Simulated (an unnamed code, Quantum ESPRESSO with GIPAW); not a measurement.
# Solid-state NMR of CaCl2 by GIPAW

Aim: the magnetic shielding of every site in CaCl2.

Program: Quantum ESPRESSO with GIPAW 8.0dev (patched build). Level of theory: DFT, PBE, plane-wave PAW (pslibrary 1.0.0 recipes), scalar-relativistic, GIPAW; a patched development version of the program. Results are calculated unless marked as measured.

### Step 1. The starting structure

It takes space group Fm-3m (No. 225, cubic). Conventional cell: a = 6.710 Å, b = 6.710 Å, c = 6.710 Å, α = 90.00°, β = 90.00°, γ = 90.00°. Ca has 8 Cl at 2.91 Å nearest. Nearest to Cl lie 4 Ca at 2.91 Å. Farther neighbours and most contacts between anions are not listed.

The cell is a computed entry of the Materials Project; it need not be the form that is stable at ambient conditions.

A relaxation of the atoms beforehand (unnamed code) moved none by more than 0.003 Å.

### Step 2. The SCF step

GIPAW is a response on top of the ground state, so the wavefunctions come first. Their errors pass straight into the induced current, hence the tight threshold. No empty states are asked for: the response is solved without them. The mesh has a spacing of 0.41 Å⁻¹ at most. The PAW files were made with ld1.x from the pslibrary 1.0.0 recipes, with GIPAW reconstruction switched on.

The input, scf.in:

```
&control
  calculation = 'scf'
  prefix = 'x'
  outdir = './tmp/'
  pseudo_dir = './'
/
&system
  ibrav = 0
  nat = 3
  ntyp = 2
  ecutwfc = 55
  ecutrho = 330
  nbnd = 12
/
&electrons
  conv_thr = 1.0d-10
  mixing_beta = 0.7
  electron_maxstep = 100
/
ATOMIC_SPECIES
  Ca 40.078 Ca.pbe-spn-kjpaw_psl.1.0.0-gipaw.UPF
  Cl 35.450 Cl.pbe-n-kjpaw_psl.1.0.0-gipaw.UPF
CELL_PARAMETERS angstrom
  0.00000000 3.35497126 3.35497126
  3.35497126 0.00000000 3.35497126
  3.35497126 3.35497126 0.00000000
ATOMIC_POSITIONS crystal
  Ca 0.00000000 0.00000000 0.00000000
  Cl 0.75000000 0.75000000 0.75000000
  Cl 0.25000000 0.25000000 0.25000000
K_POINTS automatic
  4 4 4 0 0 0
```

The run is started by

```sh
$ mpirun -np 2 pw.x -nk 2 -in scf.in > scf.out
```

The log of the run:

```text
using ibrav=0 with symmetry is DISCOURAGED, use correct ibrav instead

     bravais-lattice index     =            0
     lattice parameter (alat)  =       8.9661  a.u.
     unit-cell volume          =     509.6746 (a.u.)^3
     number of atoms/cell      =            3
     number of atomic types    =            2
     number of electrons       =        24.00
     number of Kohn-Sham states=           12
     kinetic-energy cutoff     =      55.0000  Ry
     charge density cutoff     =     330.0000  Ry
     scf convergence threshold =      1.0E-10
     mixing beta               =       0.7000
     number of iterations used =            8  plain     mixing
     Exchange-correlation= SLA-PW-PBX-PBC
                           (   1   4   3   4   0   0   0)
[...]
Ca               10.00    40.07800     Ca( 1.00)
     Cl                7.00    35.45000     Cl( 1.00)

     48 Sym. Ops., with inversion, found
[...]
number of k points=     8
[...]
Dense  grid:    51445 G-vectors     FFT dimensions: (  54,  54,  54)

     Smooth grid:    27941 G-vectors     FFT dimensions: (  45,  45,  45)

     Check: negative core charge=   -0.000002

     Initial potential from superposition of free atoms

     starting charge      23.9951, renormalised to      24.0000
     Starting wfcs are   16 randomized atomic wfcs

     Self-consistent Calculation

     iteration #  1     ecut=    55.00 Ry     beta= 0.70
     Davidson diagonalization with overlap
     ethr =  1.00E-02,  avg # of iterations =  1.5

     Threshold (ethr) on eigenvalues was too large:
     Diagonalizing with lowered threshold

     Davidson diagonalization with overlap
     ethr =  4.95E-04,  avg # of iterations =  4.4

     total energy              =    -292.65637885 Ry
     estimated scf accuracy    <       0.08738704 Ry

     iteration #  2     ecut=    55.00 Ry     beta= 0.70
     Davidson diagonalization with overlap
     ethr =  3.64E-04,  avg # of iterations =  4.8

     total energy              =    -292.69266548 Ry
     estimated scf accuracy    <       0.02284856 Ry

     iteration #  3     ecut=    55.00 Ry     beta= 0.70
[...]
total energy              =    -292.69575210 Ry
     estimated scf accuracy    <       0.00189787 Ry

[...]
total energy              =    -292.69844649 Ry
[...]
iteration # 15     ecut=    55.00 Ry     beta= 0.70
     Davidson diagonalization with overlap
     ethr =  1.05E-11,  avg # of iterations =  6.2

     total energy              =    -292.69844650 Ry
     estimated scf accuracy    <          5.9E-10 Ry

     iteration # 16     ecut=    55.00 Ry     beta= 0.70
     Davidson diagonalization with overlap
     ethr =  2.48E-12,  avg # of iterations =  3.1

     End of self-consistent calculation
     [one-electron energies left out]

!    total energy              =    -292.69844650 Ry
     total all-electron energy =     -3207.306628 Ry
     estimated scf accuracy    <          4.9E-11 Ry

     The total energy is the sum of the following terms:
     one-electron contribution =     -39.22011492 Ry
     hartree contribution      =      29.06008710 Ry
     xc contribution           =     -33.94061573 Ry
     ewald contribution        =     -97.72422020 Ry
     one-center paw contrib.   =    -150.87358275 Ry

     convergence has been achieved in  16 iterations
[...]
JOB DONE.
```

The job ended after 52 s (2 MPI ranks of Arm Neoverse N1, shared host; peak memory 0.31 GiB; 1.7 min of CPU time).

It converged in 16 cycles to an estimated accuracy of 5e-11 Ry, on 8 irreducible k-points.

### Step 3. Shieldings

The job finds the current that a weak uniform field induces (applied as a long wave, q_gipaw) and the field that this current makes at each nucleus. On atoms with p or d valence electrons much of the paramagnetic part arises close to the nucleus, where the PAW partial waves rebuild the true states. pawproj makes the reconstruction use the PAW data sets' own projectors.

The input, nmr.in:

```
&inputgipaw
  job = 'nmr'
  prefix = 'x'
  tmp_dir = './tmp/'
  restart_mode = 'from_scratch'
  verbosity = 'low'
  q_gipaw = 0.01
  spline_ps = .true.
  conv_threshold = 1.0d-14
  use_nmr_macroscopic_shape = .true.
  pawproj(1) = .true.
  pawproj(2) = .true.
/
```

The run is started by

```sh
$ mpirun -np 2 gipaw.x -nk 2 -in nmr.in > nmr.out
```

The log of the run:

```text
[banner, memory and clock lines left out]
[a note of our patched build left out]

     Parallelizing q-star over 1 images

     IMPORTANT: XC functional enforced from input :
     Exchange-correlation= PBE
                           (   1   4   3   4   0   0   0)
     Any further DFT definition will be discarded
     Please, verify this is what you really want

     Check: negative core charge=   -0.000002
[...]
projs nearly linearly dependent: l=0  n1,n2= 1, 2  s=  0.99170024
[...]
alpha_pv=     78.3227 eV

     spline_ps is .false., expect some extrapolation errors

     q-space interpolation up to    66.00 Rydberg

     GIPAW job: nmr
     NMR macroscopic correction: yes
             0.6667          0.0000          0.0000
             0.0000          0.6667          0.0000
             0.0000          0.0000          0.6667
[...]
Computing the magnetic susceptibility     isolve=0    ethr=  0.1000E-13
     Starting from scratch
     k-point #    1 of     4      pool #  1    cpu time:       3.7
[...]
End of magnetic susceptibility calculation

     f-sum rule (1st term):
           -25.7614         -0.0000         -0.0000
            -0.0000        -25.7614         -0.0000
            -0.0000         -0.0000        -25.7614

     f-sum rule (2nd term):
            -0.5688         -0.0000         -0.0000
            -0.0000         -0.5688          0.0000
             0.0000          0.0000         -0.5688

     f-sum rule (should be   -26.3280):
           -26.3302         -0.0000         -0.0000
            -0.0000        -26.3302         -0.0000
            -0.0000         -0.0000        -26.3302

[... susceptibilities left out ...]
     Contributions to the NMR chemical shifts: -------------------------------

     Macroscopic shape contribution in ppm:                    9.04
             9.0414          0.0000          0.0000
             0.0000          9.0414          0.0000
             0.0000          0.0000          9.0414

     Core contribution in ppm:

     Atom  1  Ca  pos: (  0.000000  0.000000  0.000000)  core sigma:        1265.05
     Atom  2  Cl  pos: (  1.060660  1.060660  1.060660)  core sigma:        1050.85
     Atom  3  Cl  pos: (  0.353553  0.353553  0.353553)  core sigma:        1050.85

     Bare contribution in ppm:

     Atom  1  Ca  pos: (  0.000000  0.000000  0.000000)  bare sigma:          97.58
[...]
Atom  2  Cl  pos: (  1.060660  1.060660  1.060660)  bare sigma:          56.93
[...]
Atom  3  Cl  pos: (  0.353553  0.353553  0.353553)  bare sigma:          56.93
[...]
Diamagnetic contribution in ppm:

     Atom  1  Ca  pos: (  0.000000  0.000000  0.000000)  dia sigma:          -4.22
[...]
Atom  2  Cl  pos: (  1.060660  1.060660  1.060660)  dia sigma:          -8.19
[...]
Atom  3  Cl  pos: (  0.353553  0.353553  0.353553)  dia sigma:          -8.19
[...]
Paramagnetic contribution in ppm:

     Atom  1  Ca  pos: (  0.000000  0.000000  0.000000)  para sigma:        -524.59
[...]
Atom  2  Cl  pos: (  1.060660  1.060660  1.060660)  para sigma:        -574.02
[...]
Atom  3  Cl  pos: (  0.353553  0.353553  0.353553)  para sigma:        -574.02
[...]
Paramagnetic US occ-occ contribution in ppm:

     Atom  1  Ca  pos: (  0.000000  0.000000  0.000000)  para_oo sigma:          -0.66
[...]
Atom  2  Cl  pos: (  1.060660  1.060660  1.060660)  para_oo sigma:           0.70
[...]
Atom  3  Cl  pos: (  0.353553  0.353553  0.353553)  para_oo sigma:           0.70
[...]
Paramagnetic US L_R Q_R contribution in ppm:

     Atom  1  Ca  pos: (  0.000000  0.000000  0.000000)  para_lq sigma:         278.47
[...]
Atom  2  Cl  pos: (  1.060660  1.060660  1.060660)  para_lq sigma:         151.98
[...]
Atom  3  Cl  pos: (  0.353553  0.353553  0.353553)  para_lq sigma:         151.98
[...]
Total NMR chemical shifts in ppm: ---------------------------------------
     (adopting the Simpson convention for anisotropy and asymmetry)-----------

     Atom  1  Ca  pos: (  0.000000  0.000000  0.000000)  Total sigma:        1120.67
          1120.6690          0.0000          0.0000
             0.0000       1120.6690          0.0000
            -0.0000          0.0000       1120.6690

     Ca      1    anisotropy:      0.00    eta:    0.0000
[...]
Atom  2  Cl  pos: (  1.060660  1.060660  1.060660)  Total sigma:         687.30
           687.3032         -0.0000         -0.0000
            -0.0000        687.3032         -0.0000
            -0.0000         -0.0000        687.3032

     Cl      2    anisotropy:     -0.00    eta:    0.0000
[...]
Atom  3  Cl  pos: (  0.353553  0.353553  0.353553)  Total sigma:         687.30
[... its tensor is left out ...]
```

Run time: 4.9 min. Hardware: 2 MPI ranks; peak memory 0.26 GiB; 9.9 min of CPU time.

The f-sum rule is met to 0.0022 of 26.3 (0.008 %). Converged shieldings require that this miss be small, but a small miss does not prove them.

From the symmetric part of each tensor, with principal values σ11 ≤ σ22 ≤ σ33: σ_iso is their mean, the span is σ33 − σ11 and the skew 3(σ_iso − σ22)/span. (gipaw.x prints an anisotropy in another convention.)

```tsv
site	atom no.	atoms in cell	σ_iso (ppm)	span (ppm)	skew
Ca	1	1	1112	0	-
Cl	2	2	678.3	0.0	-
```

The printed totals hold a macroscopic shape term of 9.0 ppm, which is taken off the shieldings here and below (some reference lines add a sphere's term back, as they say). It is the term of a spherical sample, from the valence susceptibility, a rough estimate, since the susceptibility converges slowly and lacks part of the PAW terms. Differences within the crystal don't depend on it, but shieldings of different compounds can't be compared to better than a few ppm without it.

Ca and Cl sit on cubic site symmetry, where the tensor must be isotropic.

The quadrupolar nuclei (43Ca and 35Cl) sit on sites where the field gradient vanishes by symmetry, so they have no quadrupolar coupling.

### Step 4. From shieldings to shifts

Covalently bonded atoms count as neighbours within 1.18 times the sum of their radii. Otherwise a cation's neighbours lie within 1.2 times its shortest bond (1.3 for large cations, each anion's radius taken off where they differ), and an anion's are the cations that count it.

```tsv
site	atom no.	atoms in cell	surroundings	bonds (Å)	σ_iso (ppm)
Ca	1	1	CaCl8	2.905	1112
Cl	2	2	bound to Ca4	2.905	678.3
```

### Step 5. What the settings change

Each row names what was changed: another mesh tests the sampling of the zone; another functional shows how far the paramagnetic term hangs on the exchange-correlation form.

Changes of σ_iso (ppm) against the run above (PBE, cutoffs 55 and 330 Ry, mesh 4×4×4, 12 min). Times are CPU times of pw.x and gipaw.x together, on 2 MPI ranks of Arm Neoverse N1, shared host; on a shared host they are rough. A run is marked as doubtful where the f-sum miss passes 0.015 electrons, or that much for each three atoms in larger cells (with Tl, Pb, Hg, Bi or Sn a third of that, or a mesh spacing over 0.26 Å⁻¹), or where the susceptibility is unphysically large.

```tsv
run	CPU time	f-sum miss	Ca	Cl
mesh 2×2×2 (marked)	4.5 min	0.30	-55.8	-94.8
BLYP	12 min	0.0019	-5.8	-7.8
revPBE	12 min	0.0017	+11.7	+26.0
```

The largest move is -94.8 ppm, on Cl, from mesh 2×2×2.

### Step 6. A run with a fault

For contrast, the same job on a spoilt input.

Edit scf.in of step 2 so:

```diff
@@ -10,4 +10,4 @@
   ntyp = 2
-  ecutwfc = 55
-  ecutrho = 330
+  ecutwfc = 25
+  ecutrho = 280
   nbnd = 12
```

The run is started by

```sh
$ mpirun -np 2 pw.x -nk 2 -in scf.in > scf.out
```

This SCF reached its threshold; then the response:

nmr.in is that of step 3.

The run is started by

```sh
$ mpirun -np 2 gipaw.x -nk 2 -in nmr.in > nmr.out
```

The log of the run:

```text
[banner, memory and clock lines left out]
[a note of our patched build left out]

     Parallelizing q-star over 1 images

     IMPORTANT: XC functional enforced from input :
     Exchange-correlation= PBE
                           (   1   4   3   4   0   0   0)
     Any further DFT definition will be discarded
     Please, verify this is what you really want

     Check: negative core charge=   -0.000006
[...]
projs nearly linearly dependent: l=0  n1,n2= 1, 2  s=  0.99170024
[...]
alpha_pv=     78.6815 eV

     spline_ps is .false., expect some extrapolation errors

     q-space interpolation up to    30.00 Rydberg

     GIPAW job: nmr
     NMR macroscopic correction: yes
             0.6667          0.0000          0.0000
             0.0000          0.6667          0.0000
             0.0000          0.0000          0.6667
[...]
Computing the magnetic susceptibility     isolve=0    ethr=  0.1000E-13
     Starting from scratch
     k-point #    1 of     4      pool #  1    cpu time:       3.7
[...]
Atom  2  Cl  pos: (  1.060660  1.060660  1.060660)  para_oo sigma:           0.65
[...]
Atom  3  Cl  pos: (  0.353553  0.353553  0.353553)  para_oo sigma:           0.65
[...]
Paramagnetic US L_R Q_R contribution in ppm:

     Atom  1  Ca  pos: (  0.000000  0.000000  0.000000)  para_lq sigma:         123.96
[...]
Atom  2  Cl  pos: (  1.060660  1.060660  1.060660)  para_lq sigma:         149.19
[...]
Atom  3  Cl  pos: (  0.353553  0.353553  0.353553)  para_lq sigma:         149.19
[...]
Total NMR chemical shifts in ppm: ---------------------------------------
     (adopting the Simpson convention for anisotropy and asymmetry)-----------

     Atom  1  Ca  pos: (  0.000000  0.000000  0.000000)  Total sigma:        1225.06
[...]
Ca      1    anisotropy:      0.00    eta:    0.0000
[...]
Atom  2  Cl  pos: (  1.060660  1.060660  1.060660)  Total sigma:         706.63
[...]
Cl      2    anisotropy:      0.00    eta:    0.0000
[...]
Atom  3  Cl  pos: (  0.353553  0.353553  0.353553)  Total sigma:         706.63
[...]
```

Run time: 53 s. Hardware: 2 MPI ranks; peak memory 0.22 GiB; 1.8 min of CPU time.

The run ends without an error, but the fault (a cutoff far too low) moves σ_iso of Ca by +104.3 ppm (both without the shape term); the f-sum rule is missed by 0.13 electrons. Its numbers are not to be used. The PAW projectors and the first-order states are not held by so few waves.

### Step 7. Results

```json
{"43Ca shielding without shape term": "1112 ppm", "35Cl shielding without shape term": "678.3 ppm"}
```

What this shows: 43Ca has one site (CaCl8), with isotropic shielding 1112 ppm (shape term left out). A shift needs a reference, δ = σ_ref − σ, fixed on measured compounds; for 43Ca of this kind at this level too few were at hand, or they scattered too widely about a line, so none is given. A finer mesh and a higher cutoff were not carried through on these files. The largest change with the functional is 26.0 ppm in absolute shielding; part of that drops out once each functional has its own reference line. This build of gipaw.x prints that it is not audited and that its numbers are no references by themselves. It also reports spline_ps as false although the input sets it; why was not traced. 1 further run of this session failed or came with warnings and is not shown (1 ended with a warning from the program).

[Banner, clock, file and message-heading lines were taken out of the pw.x and gipaw.x logs.]

[Logs are printed without paths, hosts, clocks, repeated set-up lines and the standing remarks that a program may print on its own settings, such as how far it seeks lower states.]

[Hosts, paths, dates, database ids (printed as entryN), source tags and the programs' standing remarks are cut or masked in the printed files.]

[Where no reference line passes its bar on scatter, no shift is given, so a measured shift of this compound may stand uncompared.]
